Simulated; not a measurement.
**Collinear magnetic orders of LuNi3**

A self-consistent run ends on one state, which hangs on the start. Several orders of LuNi3 are therefore started and their energies compared.

Program: an electronic-structure code. Level of theory: LDA; plane-wave spin-polarised DFT, collinear, default PAW files, self-consistent single point. Results are calculated unless marked as measured.

### Step 1. The starting structure

Symmetry: Pm-3m, No. 221, cubic system. The conventional cell has a = 3.790 Å, b = 3.790 Å, c = 3.790 Å, α = 90.00°, β = 90.00°, γ = 90.00°. Nearest to Lu lie 12 Ni at 2.68 Å. Nearest to Ni lie 4 Lu at 2.68 Å and 8 Ni at 2.68 Å. Farther neighbours are not listed.

As a file:

```cif
data_structure
_symmetry_space_group_name_H-M 'P 1'
_symmetry_Int_Tables_number 1
_cell_length_a 3.7901
_cell_length_b 3.7901
_cell_length_c 3.7901
_cell_angle_alpha 90.000
_cell_angle_beta 90.000
_cell_angle_gamma 90.000
_cell_volume 54.45
loop_
_atom_site_label
_atom_site_type_symbol
_atom_site_fract_x
_atom_site_fract_y
_atom_site_fract_z
_atom_site_occupancy
Lu1 Lu 0.00000 0.00000 0.00000 1
Ni2 Ni 0.00000 0.50000 0.50000 1
Ni3 Ni 0.50000 0.00000 0.50000 1
Ni4 Ni 0.50000 0.50000 0.00000 1
```

### Step 2. Order 1, typed as ferro +++

The first start has every moment pointing the same way.

Input file input.yaml:

```yaml
crystal:
  lattice:
    - [3.790145, 0.0, 0.0]
    - [0.0, 3.790145, 0.0]
    - [0.0, 0.0, 3.790145]
  atoms:
    - { symbol: Lu, position: [0.0, 0.0, 0.0] }
    - { symbol: Ni, position: [0.0, 0.5, 0.5], spin: 1.0 }
    - { symbol: Ni, position: [0.5, 0.0, 0.5], spin: 1.0 }
    - { symbol: Ni, position: [0.5, 0.5, 0.0], spin: 1.0 }
magnetization:
  spin_polarized: true
kpoints:
  mp_grid: { grid: [12, 12, 12] }
hamiltonian:
  xc: lda
scf:
  occupations: { method: fermi_dirac, width: 0.1 }
  lower_state_search: "off"
checkpoint:
  write: ground.run
  compress: false
  write_wavefunctions: false
  write_every: 100000
```

The run is started by

```sh
> dft run input.yaml --threads 2 --pin off --max-ram 5120MiB --backend cpu --events-out ev --progress --plain --runs-dir out
```

Numbers of over 12 decimals in the logs are rounded to 6 here.

The log of the run:

```text
Engine: dft, aarch64-unknown-linux-gnu
Pseudopotentials: kind: paw
Pseudopotential: Lu, paw, valence charge 25, recommended cutoff 420 eV (normal), Lu.paw
Pseudopotential: Ni, paw, valence charge 18, recommended cutoff 420 eV (normal), Ni.paw
Functional definition: SPW92
  exchange = slater_x
  correlation = pw_c
Crystal: 4 atoms, lattice volume = 54.446 Å³
Basis set: ecut = 420 eV, 1045 PW (Γ)
Bands: 50, of which v1, the nominal top of the filled ones, is band 40 counted from 1 (39 counted from 0)
Symmetry: 48 space group operations
Space group: Pm-3m (ITA 221), of the structure as read, at distance tolerance 3.8e-5 Å
Magnetic group: BNS 221.92 (UNI 1594), of the structure as read, at distance tolerance 3.8e-5 Å
k-points: 84 of 1728
Non-local potential: Lu, projectors of the file, l = 0: 3, l = 1: 2, l = 2: 2, l = 3: 3
Non-local potential: Ni, projectors of the file, l = 0: 3, l = 1: 2, l = 2: 3, l = 3: 1
PAW form: soft (Blöchl's): semilocal exchange-correlation on the pseudo side does not see the compensation charge
PAW frozen core: Lu, regenerated for the run's functional, and the local potential with it (the file was generated under x = pbe(κ = 0.804, μ = 0.219515), c = pbe(β = 0.066725))
PAW frozen core: Ni, regenerated for the run's functional, and the local potential with it (the file was generated under x = pbe(κ = 0.804, μ = 0.219515), c = pbe(β = 0.066725))
PAW one-centre angular grid: Lu, 590 points (default); XC on 64 Gauss nodes
PAW one-centre angular grid: Ni, 590 points (default); XC on 64 Gauss nodes
Initial density: superposition of atomic densities (chi_scale 0.1, normalization cell, long waves kept (reshape's long-wave potential 0.00 eV rms))
Starting moments: Σ|m| = 3 μB on 3 of 4 sites
Initial wavefunctions: pseudopotential atomic-orbital guess
Functional: x = slater, c = lda
SCF iter   1: F=—  HF=-31814.574514 eV  |F-HF|=—  |Δ(HF+E_count)|=         —  Δρ=1.11e-1 (↑1.11e-1 ↓3.19e-2)  dr2=5.02e0  dr2_m=1.62e0  M=0.852 μB ∫|m|=1.525 μB  β_m=0.30  ethr=3.10e-3  ⟨swp⟩=5.8  Hψ=36427  notcnv=0  defer=14
preconditioner: auto → Kerker (q_TF=auto, 2.903 Å⁻¹)  [metal: Δε(μ)=0.006 eV  Ē_g=10.974 eV  σ=0.100 eV  W_gap=0.02  n_scr=26 (ndim 8)  ℏωp=36.6 eV  f_vac=0.000  D(μ)=2.74/eV (n_scr^D=26)]
spin=Collinear: Kerker preconditioning applied to the charge; magnetization (m = ρ↑ − ρ↓) channel mixes plain (no charge-response kernel on spin).
SCF iter   2: F=—  HF=-31814.233109 eV  |F-HF|=—  |Δ(HF+E_count)|=   3.41e-1  Δρ=8.41e-2 (↑2.79e-2 ↓8.41e-2)  dr2=1.23e0  dr2_m=1.46e0  M=0.599 μB ∫|m|=1.091 μB  β_m=0.30  ethr=3.10e-3  ⟨swp⟩=3.0  Hψ=16588  notcnv=0  defer=316
SCF iter   3: F=—  HF=-31814.243271 eV  |F-HF|=—  |Δ(HF+E_count)|=   1.02e-2  Δρ=4.43e-2 (↑3.33e-2 ↓4.43e-2)  dr2=1.35e-1  dr2_m=7.13e-1  M=0.631 μB ∫|m|=1.080 μB  β_m=0.30  ethr=1.56e-3  ⟨swp⟩=3.2  Hψ=17822  notcnv=0  defer=402
SCF iter   4: F=—  HF=-31814.370813 eV  |F-HF|=—  |Δ(HF+E_count)|=   1.28e-1  Δρ=3.70e-2 (↑2.66e-2 ↓3.70e-2)  dr2=8.38e-2  dr2_m=4.96e-1  M=0.541 μB ∫|m|=0.940 μB  β_m=0.30  ethr=1.71e-4  ⟨swp⟩=3.1  Hψ=19142  notcnv=0  defer=402
SCF iter   5: F=—  HF=-31814.380019 eV  |F-HF|=—  |Δ(HF+E_count)|=   9.21e-3  Δρ=2.78e-2 (↑2.08e-2 ↓2.78e-2)  dr2=3.43e-2  dr2_m=2.92e-1  M=0.516 μB ∫|m|=0.876 μB  β_m=0.30  ethr=1.06e-4  ⟨swp⟩=2.0  Hψ=15927  notcnv=0  defer=401
SCF iter   6: F=—  HF=-31814.384255 eV  |F-HF|=—  |Δ(HF+E_count)|=   4.24e-3  Δρ=2.25e-2 (↑2.25e-2 ↓1.37e-2)  dr2=2.81e-2  dr2_m=1.63e-1  M=0.511 μB ∫|m|=0.840 μB  β_m=0.30  ethr=4.34e-5  ⟨swp⟩=2.0  Hψ=13486  notcnv=0  defer=401
SCF iter   7: F=—  HF=-31814.400040 eV  |F-HF|=—  |Δ(HF+E_count)|=   1.58e-2  Δρ=1.81e-2 (↑1.81e-2 ↓1.14e-2)  dr2=1.76e-2  dr2_m=1.08e-1  M=0.480 μB ∫|m|=0.782 μB  β_m=0.30  ethr=3.56e-5  ⟨swp⟩=2.0  Hψ=11767  notcnv=0  defer=401
Mixer restart at iter 7: flushing history
spin-set hold released at iteration 7 (site moments contracting): the magnetisation degrees of freedom join the quasi-Newton model from the next iteration; the mixer history was flushed
SCF iter   8: F=—  HF=-31814.406539 eV  |F-HF|=—  |Δ(HF+E_count)|=   6.50e-3  Δρ=1.33e-2 (↑1.33e-2 ↓1.16e-2)  dr2=1.61e-3  dr2_m=7.73e-2  M=0.445 μB ∫|m|=0.721 μB  β_m=0.59  ethr=2.23e-5  ⟨swp⟩=1.7  Hψ=9968  notcnv=0  defer=401
SCF iter   9: F=—  HF=-31814.441520 eV  |F-HF|=—  |Δ(HF+E_count)|=   3.50e-2  Δρ=1.60e-2 (↑1.60e-2 ↓6.81e-3)  dr2=1.79e-1  dr2_m=1.09e-2  M=0.335 μB ∫|m|=0.518 μB  β_m=0.65  ethr=2.04e-6  ⟨swp⟩=3.3  Hψ=22553  notcnv=0  defer=401
[...]
SCF iter  12: F=—  HF=-31814.425905 eV  |F-HF|=—  |Δ(HF+E_count)|=   4.59e-4  Δρ=1.34e-3 (↑1.34e-3 ↓6.03e-4)  dr2=3.53e-4  dr2_m=3.92e-4  M=0.081 μB ∫|m|=0.118 μB  β_m=0.68  ethr=2.04e-6  ⟨swp⟩=2.8  Hψ=15834  notcnv=0  defer=390
SCF iter  13: F=—  HF=-31814.425746 eV  |F-HF|=—  |Δ(HF+E_count)|=   1.59e-4  Δρ=1.05e-3 (↑1.05e-3 ↓2.85e-4)  dr2=2.25e-4  dr2_m=2.10e-4  M=0.063 μB ∫|m|=0.091 μB  β_m=0.84  ethr=4.47e-7  ⟨swp⟩=3.0  Hψ=14692  notcnv=0  defer=390
SCF iter  14: F=—  HF=-31814.425901 eV  |F-HF|=—  |Δ(HF+E_count)|=   1.55e-4  Δρ=9.51e-5 (↑9.51e-5 ↓5.94e-5)  dr2=5.79e-6  dr2_m=1.56e-6  M=0.005 μB ∫|m|=0.006 μB  β_m=0.88  ethr=2.85e-7  ⟨swp⟩=2.0  Hψ=13488  notcnv=0  defer=390
SCF iter  15: F=—  HF=-31814.425900 eV  |F-HF|=—  |Δ(HF+E_count)|=   1.66e-6  Δρ=6.11e-5 (↑6.11e-5 ↓1.97e-5)  dr2=2.41e-6  dr2_m=2.55e-7  M=-0.002 μB ∫|m|=0.003 μB  β_m=0.94  ethr=7.33e-9  ⟨swp⟩=2.5  Hψ=16078  notcnv=0  defer=390
SCF iter  16: F=—  HF=-31814.425900 eV  |F-HF|=—  |Δ(HF+E_count)|=   6.82e-8  Δρ=1.45e-5 (↑1.45e-5 ↓5.88e-6)  dr2=1.77e-7  dr2_m=1.38e-8  M=-0.000 μB ∫|m|=0.001 μB  β_m=0.97  ethr=3.05e-9  ⟨swp⟩=1.7  Hψ=9622  notcnv=0  defer=390
iter 17 did not close the SCF: its close was put off for a magnetic moment that had not settled (scf_convergence_deferred on its scf_iter line)
SCF iter  17: F=-31814.425900 eV  HF=-31814.425900 eV  |F-HF|=3.68e-9  |Δ(HF+E_count)|=   1.32e-8  Δρ=4.44e-6 (↑4.44e-6 ↓3.05e-6)  dr2=7.52e-9  dr2_m=5.59e-9  M=-0.000 μB ∫|m|=0.000 μB  β_m=0.98  ethr=1.27e-10  ⟨swp⟩=4.0  Hψ=28088  notcnv=0
iter 18 did not close the SCF: its close was put off for a magnetic moment that had not settled (scf_convergence_deferred on its scf_iter line)
SCF iter  18: F=-31814.425900 eV  HF=-31814.425900 eV  |F-HF|=7.71e-10  |Δ(HF+E_count)|=  7.17e-10  Δρ=1.23e-6 (↑1.23e-6 ↓5.54e-7)  dr2=4.91e-10  dr2_m=3.03e-10  M=0.000 μB ∫|m|=0.000 μB  β_m=0.99  ethr=9.52e-12  ⟨swp⟩=2.5  Hψ=30175  notcnv=0
SCF iter  19: F=-31814.425900 eV  HF=-31814.425900 eV  |F-HF|=5.06e-10  |Δ(HF+E_count)|=  3.27e-10  Δρ=3.57e-7 (↑2.46e-7 ↓3.57e-7)  dr2=1.85e-10  dr2_m=2.83e-12  M=0.000 μB ∫|m|=0.000 μB  ethr=1.00e-12  ⟨swp⟩=2.1  Hψ=27604  notcnv=0
WARN: the starting moments were not kept: the SCF closed with an absolute magnetisation of 7.9e-6 μB, where they sum to 3 μB in size (3 sites). That is at most 0.1 of that sum. Measured as dr2_m measures the in/out step, that magnetisation stands 3.9e-11 eV from none, at or under the dr2_threshold of 1.0e-7 eV: it is no larger than a step whose dr2_m would equal this threshold. The system may hold no moment; this SCF [...]
SCF 1 converged in 19 iterations: F = -31814.425900 eV  dr2 = 1.85e-10
  greatest PAW one-centre occupation: 1.002 electrons in one spin orbital (limit 2), on the Ni atom at site 1 (counted from 0), in its partial waves of l = 1
SCF converged after 19 iterations
Magnetization: 0.0000 μB (39.5000 up, 39.5000 down)
Absolute magnetization: 0.0000 μB (∫|ρ↑−ρ↓|, with the PAW one-centre terms)
Spin contamination: 0.0000 ħ² per cell (⟨S²⟩ above its minimum at these occupations)
Per-site moments (μB) at R_I (Å): [(-3.7165166958772015e-7, 1.105515), (1.972723889548493e-6, 1.105515), (1.9727238900883466e-6, 1.105515), (1.9727238894123017e-6, 1.105515)]
Free energy (F): -31814.425900 eV
Harris-Foulkes:  -31814.425900 eV  (|F-HF|=5.06e-10)
Internal energy: -31814.292991 eV  (E = F + TS)
E sigma→0 (E₀):  -31814.359445 eV
Entropy (-TS):   -0.132909 eV (-33.227 meV/atom)
Fermi energy:    17.420221 eV
--- Per-component energies (eV) ---
  E_band       = -732.860554
  E_kinetic    = 1280.033912
  E_local      = -16427.529329  (includes V_loc(G=0)·N_el)
  E_nonlocal   = 2511.880063
  E_hartree    = 6871.832513
  E_xc         = -471.572112
  E_vxc        = -588.242206  (∫ρ·V_xc dr)
  E_paw        = -11836.185377  (= ΣΔE_a)
  E_vpaw       = -1252.668399  (= ΣTr[D̂ρ^β])
  E_aug_tail   = 0.001366  (compensation charges beyond the density's cutoff)
  E_ewald      = -13746.375021
  E_core_change = 3.620996  (= ΣΔE_core)
  E_smearing   = -0.132909  (= −TS)
  E_closure    = 0.000000  (closes the sum)
  Σ components = -31814.425900   (vs F -31814.425900, Δ=0.00e0)
```

It took 24 s on 2 threads of Arm Neoverse V2, shared host; peak memory 0.54 GiB; 47 s of CPU time.

In the SCF lines HF is the Harris–Foulkes energy and dr2 the Hartree energy of the density residual, in eV; the loop may stop once dr2 is under the threshold and the program's other checks hold. Hψ counts applications of the Hamiltonian.

The site moment vanishes on all atoms.

The run ends non-magnetic by the rule used here (no moment over 0.15 μB; the largest is 0.000).

### Step 3. Run 2 (antiferro q=(0,0,1/2) +−−++−)

Wavevectors q are in fractions of the reciprocal vectors of the first cell as typed.

Opposed moments come next; the k mesh has the same density, so that energies compare.

This order needs a doubled cell of 8 atoms.

input.yaml, the sections that differ from step 2:

```yaml
crystal:
  lattice:
    - [3.790145, 0.0, 0.0]
    - [0.0, 3.790145, 0.0]
    - [0.0, 0.0, 7.58029]
  atoms:
    - { symbol: Lu, position: [0.0, 0.0, 0.0] }
    - { symbol: Lu, position: [0.0, 0.0, 0.5] }
    - { symbol: Ni, position: [0.0, 0.5, 0.25], spin: 1.0 }
    - { symbol: Ni, position: [0.0, 0.5, 0.75], spin: -1.0 }
    - { symbol: Ni, position: [0.5, 0.0, 0.25], spin: -1.0 }
    - { symbol: Ni, position: [0.5, 0.0, 0.75], spin: 1.0 }
    - { symbol: Ni, position: [0.5, 0.5, 0.0], spin: 1.0 }
    - { symbol: Ni, position: [0.5, 0.5, 0.5], spin: -1.0 }
kpoints:
  mp_grid: { grid: [12, 12, 6] }
# magnetization, hamiltonian, scf, checkpoint: as in step 2
```

The log of the run:

```text
[...]
Crystal: 8 atoms, lattice volume = 108.892 Å³
Basis set: ecut = 420 eV, 2089 PW (Γ)
Bands: 99, of which v1, the nominal top of the filled ones, is band 79 counted from 1 (78 counted from 0)
Symmetry: 8 space group operations
[...]
k-points: 112 of 864 (time reversal used)
[...]
Starting moments: Σ|m| = 6 μB on 6 of 8 sites
Starting magnetic order: antiferromagnet; a translation exchanges its spin sublattices: spin-degenerate at every k-point
[...]
SCF iter   1: F=—  HF=-63629.105038 eV  |F-HF|=—  |Δ(HF+E_count)|=         —  Δρ=7.86e-2 (↑7.86e-2 ↓7.86e-2)  dr2=1.03e1  dr2_m=2.74e0  M=0.000 μB ∫|m|=2.837 μB  β_m=0.30  ethr=3.10e-3  ⟨swp⟩=5.8  Hψ=47814  notcnv=0  defer=36
[...]
SCF iter  21: F=-63628.851800 eV  HF=-63628.851800 eV  |F-HF|=1.86e-8  |Δ(HF+E_count)|=   2.38e-9  Δρ=2.35e-6 (↑2.35e-6 ↓2.35e-6)  dr2=1.90e-8  dr2_m=7.42e-11  M=0.000 μB ∫|m|=0.000 μB  ethr=2.67e-11  ⟨swp⟩=2.0  Hψ=29250  notcnv=0
[...]
SCF 1 converged in 21 iterations: F = -63628.851800 eV  dr2 = 1.90e-8
[...]
SCF converged after 21 iterations
Magnetization: 0.0000 μB (79.0000 up, 79.0000 down)
Absolute magnetization: 0.0000 μB (∫|ρ↑−ρ↓|, with the PAW one-centre terms)
[...]
Per-site moments (μB) at R_I (Å): [(8.206433944808833e-8, 1.105515), (-8.206433944808838e-8, 1.105515), (-2.097949716609705e-6, 1.105515), (2.0979497166097055e-6, 1.105515), (2.0979497139487384e-6, 1.105515), (-2.097949713948739e-6, 1.105515), (-5.528532224178409e-7, 1.105515), (5.528532224178409e-7, 1.105515)]
Free energy (F): -63628.851800 eV
[...]
Internal energy: -63628.585980 eV  (E = F + TS)
E sigma→0 (E₀):  -63628.718890 eV
Entropy (-TS):   -0.265819 eV (-33.227 meV/atom)
Fermi energy:    17.420234 eV
[...]
```

Elapsed: 2.5 min, on 2 threads; peak memory 1.4 GiB; 4.9 min of CPU time.

The site moment vanishes on all atoms.

The run ends non-magnetic by the rule used here (no moment over 0.15 μB; the largest is 0.000).

### Step 4. Results

```yaml
lowest_state_found: non-magnetic
starts_that_kept_a_moment: 0 of 2
```

In words: None of the 2 starts keeps a moment, so these runs find no magnetism at this level; orders in larger cells may still exist. The runs' energies spread over under 0.001 meV an atom.

**Limits.** Only free energies at a smearing of 0.1 eV are compared; with states at the Fermi level the differences shift at zero width. Only 1 distinct collinear end states were compared; further patterns, canted and longer-period orders are not in the ranking. The cell is a computed entry of a database, at its computed volume; whether it is the phase that this substance takes at low temperature was not checked, so the results belong to this structure alone. The program's own search for lower states was off in the run that this rests on.

[Logs and program files are shortened in this print: banners, set-up blocks, solver, clock and traceback lines can be left out without a mark of their own.]

[Logs are printed without paths, hosts, clocks, repeated set-up lines and the standing remarks that a program may print on its own settings, such as how far it seeks lower states.]

[Hosts, paths, dates, database ids (printed as entryN), source tags and the programs' standing remarks are cut or masked in the printed files.]

[Where a cell is said to come from a database of computed structures, the database is the Materials Project.]
